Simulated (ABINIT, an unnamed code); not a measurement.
**SnS2 (Berndtite-2T): bands and cutoff in G0W0 with ABINIT**

Aim: raise bands and screening cutoff together for SnS2 (Berndtite-2T) and follow gap and time.

Program: ABINIT 10.8.3. Level of theory: PBEsol and many-body steps on it, plane waves. Results are calculated unless marked as measured.

The database entry behind the starting cell differs from later determinations by our own check (c about 0.5 % short), so it need not match the best structure at ambient conditions.

## 1. The structure

Symmetry: P-3m1, No. 164, trigonal system. Conventional cell: a = 3.639 Å, b = 3.639 Å, c = 5.868 Å, α = 90.00°, β = 90.00°, γ = 120.00°. Sn has 6 S at 2.56 Å nearest. S has 3 Sn at 2.56 Å nearest. Farther neighbours and most contacts between anions are not listed.

The cell and positions come from the Crystallography Open Database and are kept as given unless a step says otherwise.

## 2. Empty states on the mesh, 3×3×2 mesh, 237 bands

This step: ABINIT 10.8.3; DFT, PBEsol, plane waves, norm-conserving pseudopotentials.

The sums over transitions need many empty states on a uniform mesh; this step solves for them.

run.abi reads:

```
acell 3*1.0 Angstrom
rprim 
  3.639000000016 -0.000000000004 0.000000000000
  -1.819500000005 3.151466444388 0.000000000000
  0.000000000000 0.000000000000 5.868000000000
ntypat 2
znucl 50 16
natom 3
typat 1 2 2
xred 
  0.000000000000 0.000000000000 0.000000000000
  0.333333333333 0.666666666667 0.250000000000
  0.666666666667 0.333333333333 0.750000000000
pp_dirpath "pseudos"
pseudos "Sn.upf, S.upf"
ecut 38
ngkpt 3 3 2
nshiftk 1
shiftk 0 0 0
kptopt 1
chksymbreak 0
iscf -2
irdden 1
istwfk *1
nband 237
nbdbuf 20
tolwfr 1e-09
nstep 60
prtvol 0
indata_prefix "in"
outdata_prefix "out"
tmpdata_prefix "tmp"
```

Command:

```bash
OMP_NUM_THREADS=1 mpirun -n 4 abinit run.abi > log
```

Numbers of over 12 decimals in the logs are rounded to 6 here.

Output:

```text
.Version 10.8.3 of ABINIT. v10.8.2 released Aug 2026.

 Symmetries : space group P-3 m 1 (#164); Bravais hP (primitive hexag.)
[... echo of the input left out ...]
== DATASET  1 ==================================================================
-   mpi_nproc: 4, omp_nthreads: 1 (-1 if OMP is not activated)

--- !DatasetInfo
iteration_state: {dtset: 1, }
dimensions: {natom: 3, nkpt: 6, mband: 237, nsppol: 1, nspinor: 1, nspden: 1, mpw: 5155, }
cutoff_energies: {ecut:  38.0, pawecutdg:  -1.0, }
[...]
4.26023    4.26332    4.26332    4.28207    4.30076    4.30280    4.33303    4.33303
   4.33358    4.33358    4.35681    4.35684    4.35685    4.35697    4.36883    4.36883
   4.37253    4.38914    4.41586    4.41729    4.42065
 prteigrs : prtvol=0 or 1, do not print more k-points.

== END DATASET(S) ==============================================================
================================================================================

 -outvars: echo values of variables after computation  --------
            nband         237
             nkpt           6
          spgroup         164
 [... the other variables as echoed above ...]

 Calculation completed.
```

Elapsed: 1.9 min, on 4 MPI ranks of Arm Neoverse V1, shared host; peak memory 0.44 GiB; 7.5 min of CPU time.

This step gave:

```yaml
gap: 1.819 eV
k_of_the_valence_top: 0, 0, 0
k_of_the_conduction_bottom: 0.3333, 0, 0.5
least_direct_gap: 1.859 eV
k_points_computed: 6
lowest_point_of_the_top_converged_band_above_the_valence_top: 109.3558 eV
```

On this mesh the gap is 1.819 eV.

The density comes from a self-consistent run that is not shown.

## 3. Screening, 3×3×2 mesh, 42 bands, screening to 76.2 eV

The RPA dielectric matrix is built and inverted for each q.

This step: RPA screening on PBEsol, plane waves, norm-conserving pseudopotentials.

Edit run.abi of step 2 so:

```diff
@@ -21,10 +21,11 @@
 chksymbreak 0
-iscf -2
-irdden 1
 istwfk *1
-nband 237
-nbdbuf 20
-tolwfr 1e-09
-nstep 60
-prtvol 0
+occopt 1
+irdwfk 1
+optdriver 3
+nband 42
+ecuteps 2.8
+inclvkb 2
+awtr 1
+symchi 1
 indata_prefix "in"
```

Output:

```text
.Version 10.8.3 of ABINIT. v10.8.2 released Aug 2026.

 Symmetries : space group P-3 m 1 (#164); Bravais hP (primitive hexag.)
[... echo of the input left out ...]
== DATASET  1 ==================================================================
-   mpi_nproc: 4, omp_nthreads: 1 (-1 if OMP is not activated)

--- !DatasetInfo
iteration_state: {dtset: 1, }
dimensions: {natom: 3, nkpt: 6, mband: 42, nsppol: 1, nspinor: 1, nspden: 1, mpw: 5155, }
cutoff_energies: {ecut:  38.0, pawecutdg:  -1.0, }
electrons: {nelect:   3.40000000E+01, charge:   0.00000000E+00, occopt:   1.00000000E+00, tsmear:   1.00000000E-02, }

 SCREENING: Calculation of the susceptibility and dielectric matrices

 Based on a program developped by R.W. Godby, V. Olevano, G. Onida, and L. Reining.
 Incorporated in ABINIT by V. Olevano, G.-M. Rignanese, and M. Torrent.
.Using double precision arithmetic ; gwpc =  8

[... cell and pseudopotentials left out ...]
--------------------------------------------------------------------------------

 ==== K-mesh for the wavefunctions ====
 Number of points in the irreducible wedge :     6
[... list of points left out ...]
 Together with 12 symmetry operations and time-reversal symmetry
 yields    18 points in the full Brillouin Zone.

 ==== Q-mesh for the screening function ====
 Number of points in the irreducible wedge :     6
[... list of points left out ...]
 Together with 12 symmetry operations and time-reversal symmetry
 yields    18 points in the full Brillouin Zone.

 setmesh: FFT mesh size selected  =    24x   24x   40
          total number of points  =        23040

 vcoul_init : cutoff-mode = AUXILIARY_FUNCTION
 q-points for optical limit:   1
     1)      0.000010    0.000020    0.000030

- screening: taking advantage of time-reversal symmetry
- Maximum band index for partially occupied states nbvw = 17
- Remaining bands to be divided among processors   nbcw = 25
- Number of bands treated by each node ~6

 Number of electrons calculated from density =   34.0000; Expected =   34.0000
 average of density, n =  0.074868
 r_s =    1.4719
 omega_plasma =   26.3939 [eV]

 calculating chi0 at frequencies [eV] :
  1    0.000000E+00    0.000000E+00
  2    0.000000E+00    2.639395E+01

--------------------------------------------------------------------------------
  q-point number  1        q = ( 0.000000, 0.000000, 0.000000) [r.l.u.]
--------------------------------------------------------------------------------
[... chi0 elements left out ...]
 For q-point:  0.000010 0.000020 0.000030
  dielectric constant =  11.8278
  dielectric constant without local fields =  13.7139

  Average fulfillment of the sum rule on Im[epsilon] for q-point    1 :     30.17  [%]
[... wings left out ...]
  q-point number  2        q = ( 0.333333, 0.000000, 0.000000) [r.l.u.]
--------------------------------------------------------------------------------
[... chi0 elements left out ...]
  Average fulfillment of the sum rule on Im[epsilon] for q-point    2 :     36.87  [%]

 [... 4 further q-points ...]
```

Elapsed: 7.1 s, on 4 MPI ranks; peak memory 0.59 GiB; 28 s of CPU time.

Numbers from this step:

* ε∞ with local fields, on this mesh, along the program's q direction: 11.83
* the same without local fields: 13.71
* plasma frequency: 26.39 eV
* plane waves in the screening matrix: 99

Local fields lower ε∞ by 14 %. On a Γ-centred mesh this coarse the value itself is usually too large, while a short band sum pulls it down.

## 4. 42 bands, 76.2 eV

The self-energy is evaluated for the states that the input lists, and the levels follow from it, in one-shot runs by the linearised quasiparticle equation.

This step: G0W0 on PBEsol, plane waves, norm-conserving pseudopotentials.

Edit run.abi of step 3 so:

```diff
@@ -24,8 +24,17 @@
 irdwfk 1
-optdriver 3
+optdriver 4
 nband 42
+gwcalctyp 0
+ecutsigx 38
+symsigma 1
+nkptgw 2
+kptgw 
+  0.0000000000 0.0000000000 0.0000000000
+  0.3333333333 0.0000000000 0.5000000000
+bdgw 
+  15 19
+  16 19
 ecuteps 2.8
-inclvkb 2
-awtr 1
-symchi 1
+irdscr 1
+ppmodel 1
 indata_prefix "in"
```

Output:

```text
.Version 10.8.3 of ABINIT. v10.8.2 released Aug 2026.

 Symmetries : space group P-3 m 1 (#164); Bravais hP (primitive hexag.)
[... echo of the input left out ...]
== DATASET  1 ==================================================================
-   mpi_nproc: 4, omp_nthreads: 1 (-1 if OMP is not activated)

--- !DatasetInfo
iteration_state: {dtset: 1, }
dimensions: {natom: 3, nkpt: 6, mband: 42, nsppol: 1, nspinor: 1, nspden: 1, mpw: 5155, }
cutoff_energies: {ecut:  38.0, pawecutdg:  -1.0, }
electrons: {nelect:   3.40000000E+01, charge:   0.00000000E+00, occopt:   1.00000000E+00, tsmear:   1.00000000E-02, }

 SIGMA: Calculation of the GW corrections

 Based on a program developped by R.W. Godby, V. Olevano, G. Onida, and L. Reining.
 Incorporated in ABINIT by V. Olevano, G.-M. Rignanese, and M. Torrent.
.Using double precision arithmetic ; gwpc =  8

[... cell and pseudopotentials left out ...]
--------------------------------------------------------------------------------

 ==== K-mesh for the wavefunctions ====
 Number of points in the irreducible wedge :     6
[... list of points left out ...]
 Together with 12 symmetry operations and time-reversal symmetry
 yields    18 points in the full Brillouin Zone.

 ==== Q-mesh for screening function ====
 Number of points in the irreducible wedge :     6
[... list of points left out ...]
 Together with 12 symmetry operations and time-reversal symmetry
 yields    18 points in the full Brillouin Zone.

 vcoul_init : cutoff-mode = AUXILIARY_FUNCTION
 q-points for optical limit:   1
     1)      0.000010    0.000020    0.000030
 setmesh: FFT mesh size selected  =    36x   36x   64
          total number of points  =        82944

 Number of electrons calculated from density =   34.0000; Expected =   34.0000
 average of density, n =  0.074868
 r_s =    1.4719
 omega_plasma =   26.3939 [eV]

 === KS Band Gaps ===
  >>>> For spin  1
   Minimum direct gap =   1.8593 [eV], located at k-point      :   0.0000  0.0000  0.0000
   Fundamental gap    =   1.8187 [eV], Top of valence bands at :   0.0000  0.0000  0.0000
                                       Bottom of conduction at :   0.3333  0.0000  0.5000
 SIGMA fundamental parameters:
 PLASMON POLE MODEL  1
 number of plane-waves for SigmaX                 5155
 number of plane-waves for SigmaC and W             99
 number of plane-waves for wavefunctions          5155
 number of bands                                    42
 number of independent spin polarizations            1
 number of spinorial components                      1
 number of k-points in IBZ                           6
 number of q-points in IBZ                           6
 number of symmetry operations                      12
 number of k-points in BZ                           18
 number of q-points in BZ                           18
 number of frequencies for dSigma/dE                 9
 frequency step for dSigma/dE [eV]                0.25
 number of omega for Sigma on real axis              0
 max omega for Sigma on real axis  [eV]           0.00
 zcut for avoiding poles [eV]                     0.10

 EPSILON^-1 parameters (SCR file):
 dimension of the eps^-1 matrix on file             99
 dimension of the eps^-1 matrix used                99
 number of plane-waves for wavefunctions          5155
 number of bands                                    42
 number of q-points in IBZ                           6
 number of frequencies                               2
 number of real frequencies                          1
 number of imag frequencies                          1

 matrix elements of self-energy operator (all in [eV])

 Perturbative Calculation

--- !SelfEnergy_ee
iteration_state: {dtset: 1, }
kpoint     : [   0.000,    0.000,    0.000, ]
spin       : 1
KS_gap     :    1.859
QP_gap     :    2.949
Delta_QP_KS:    1.090
data: !SigmaeeData |
     Band     E0 <VxcDFT>   SigX SigC(E0)      Z dSigC/dE  Sig(E)    E-E0       E
       15   4.435 -13.574 -16.290   2.872   0.774  -0.291 -13.453   0.121   4.556
       16   4.435 -13.574 -16.290   2.872   0.774  -0.291 -13.453   0.121   4.556
       17   4.824 -13.400 -16.051   2.828   0.777  -0.288 -13.263   0.137   4.962
       18   6.683 -13.131  -8.840  -2.765   0.805  -0.243 -11.903   1.227   7.911
       19   8.331 -11.117  -6.266  -3.403   0.816  -0.226  -9.936   1.181   9.512

--- !SelfEnergy_ee
iteration_state: {dtset: 1, }
kpoint     : [   0.333,    0.000,    0.500, ]
spin       : 1
KS_gap     :    2.369
QP_gap     :    3.476
Delta_QP_KS:    1.107
data: !SigmaeeData |
     Band     E0 <VxcDFT>   SigX SigC(E0)      Z dSigC/dE  Sig(E)    E-E0       E
       16   3.724 -12.645 -15.550   2.926   0.776  -0.289 -12.629   0.017   3.741
       17   4.274 -13.273 -16.028   2.870   0.775  -0.290 -13.184   0.089   4.363
       18   6.643 -12.888  -8.910  -2.484   0.800  -0.250 -11.692   1.196   7.838
       19   9.670 -11.087  -6.245  -3.420   0.804  -0.243  -9.943   1.144  10.814

== END DATASET(S) ==============================================================
================================================================================

 -outvars: echo values of variables after computation  --------
           etotal      0.0000000000E+00
            nband          42
             nkpt           6
          spgroup         164
 [... the other variables as echoed above ...]

 Calculation completed.
```

Wall time 3.8 s (4 MPI ranks); peak memory 0.47 GiB; 15 s of CPU time.

This step gave:

```yaml
g0w0_gap_on_the_points_computed: 2.876 eV
starting_gap_on_the_mesh: 1.819 eV
k_of_the_valence_top: 0, 0, 0
k_of_the_conduction_bottom: 0.3333, 0, 0.5
z_at_the_valence_top: 0.777
z_at_the_conduction_bottom: 0.8
least_direct_g0w0_gap_on_the_computed_points: 2.949 eV
```

The gap on the mesh goes from 1.82 eV to 2.88 eV, a correction of +1.06 eV.

## 5. Screening, 3×3×2 mesh, 98 bands, screening to 141.5 eV

This step: RPA screening on PBEsol, plane waves, norm-conserving pseudopotentials.

Edit run.abi of step 4 so:

```diff
@@ -24,17 +24,8 @@
 irdwfk 1
-optdriver 4
-nband 42
-gwcalctyp 0
-ecutsigx 38
-symsigma 1
-nkptgw 2
-kptgw 
-  0.0000000000 0.0000000000 0.0000000000
-  0.3333333333 0.0000000000 0.5000000000
-bdgw 
-  15 19
-  16 19
-ecuteps 2.8
-irdscr 1
-ppmodel 1
+optdriver 3
+nband 98
+ecuteps 5.2
+inclvkb 2
+awtr 1
+symchi 1
 indata_prefix "in"
```

Output:

```text
.Version 10.8.3 of ABINIT. v10.8.2 released Aug 2026.

 Symmetries : space group P-3 m 1 (#164); Bravais hP (primitive hexag.)
[... echo of the input left out ...]
== DATASET  1 ==================================================================
-   mpi_nproc: 4, omp_nthreads: 1 (-1 if OMP is not activated)

--- !DatasetInfo
iteration_state: {dtset: 1, }
dimensions: {natom: 3, nkpt: 6, mband: 98, nsppol: 1, nspinor: 1, nspden: 1, mpw: 5155, }
cutoff_energies: {ecut:  38.0, pawecutdg:  -1.0, }
electrons: {nelect:   3.40000000E+01, charge:   0.00000000E+00, occopt:   1.00000000E+00, tsmear:   1.00000000E-02, }

 SCREENING: Calculation of the susceptibility and dielectric matrices

 Based on a program developped by R.W. Godby, V. Olevano, G. Onida, and L. Reining.
 Incorporated in ABINIT by V. Olevano, G.-M. Rignanese, and M. Torrent.
.Using double precision arithmetic ; gwpc =  8

[... cell and pseudopotentials left out ...]
--------------------------------------------------------------------------------

 ==== K-mesh for the wavefunctions ====
 Number of points in the irreducible wedge :     6
[... list of points left out ...]
 Together with 12 symmetry operations and time-reversal symmetry
 yields    18 points in the full Brillouin Zone.

 ==== Q-mesh for the screening function ====
 Number of points in the irreducible wedge :     6
[... list of points left out ...]
 Together with 12 symmetry operations and time-reversal symmetry
 yields    18 points in the full Brillouin Zone.

 setmesh: FFT mesh size selected  =    24x   24x   45
          total number of points  =        25920

 vcoul_init : cutoff-mode = AUXILIARY_FUNCTION
 q-points for optical limit:   1
     1)      0.000010    0.000020    0.000030

- screening: taking advantage of time-reversal symmetry
- Maximum band index for partially occupied states nbvw = 17
- Remaining bands to be divided among processors   nbcw = 81
- Number of bands treated by each node ~20

 Number of electrons calculated from density =   34.0000; Expected =   34.0000
 average of density, n =  0.074868
 r_s =    1.4719
 omega_plasma =   26.3939 [eV]

 calculating chi0 at frequencies [eV] :
  1    0.000000E+00    0.000000E+00
  2    0.000000E+00    2.639395E+01

--------------------------------------------------------------------------------
  q-point number  1        q = ( 0.000000, 0.000000, 0.000000) [r.l.u.]
--------------------------------------------------------------------------------
[... chi0 elements left out ...]
 For q-point:  0.000010 0.000020 0.000030
  dielectric constant =  11.8627
  dielectric constant without local fields =  13.7654

  Average fulfillment of the sum rule on Im[epsilon] for q-point    1 :     56.22  [%]
[... wings left out ...]
  q-point number  2        q = ( 0.333333, 0.000000, 0.000000) [r.l.u.]
--------------------------------------------------------------------------------
[... chi0 elements left out ...]
  Average fulfillment of the sum rule on Im[epsilon] for q-point    2 :     61.29  [%]

 [... 4 further q-points ...]
```

Run time: 20 s. Hardware: 4 MPI ranks; peak memory 0.77 GiB.

Numbers from this step:

```yaml
eps_infinity_with_local_fields_on_this_mesh_along_the_program_s_q_direction: 11.86
the_same_without_local_fields: 13.77
plasma_frequency: 26.39 eV
plane_waves_in_the_screening_matrix: 263
```

(Part 1 of 2 ends here.)

[Paths, hosts, dates, memory and timing lines, banners, echoed tables and standing remarks are left out of the program output.]

[Logs are printed without paths, hosts, clocks, repeated set-up lines and the standing remarks that a program may print on its own settings, such as how far it seeks lower states.]

[Runs of the session that timed out or met a known fault of the program may be left out.]

[Hosts, paths, dates, database ids (printed as entryN), source tags and the programs' standing remarks are cut or masked in the printed files.]

[G0W0 gaps are taken among the corrected bands and points alone; a level outside them can change the order at an edge.]

[Where the unnamed code stands beside ABINIT at settings called matched, ABINIT's density can come from a denser mesh and the files from another edition; pairs whose starting gaps differed by over 0.03 eV were left out, so agreement reads better than it is.]
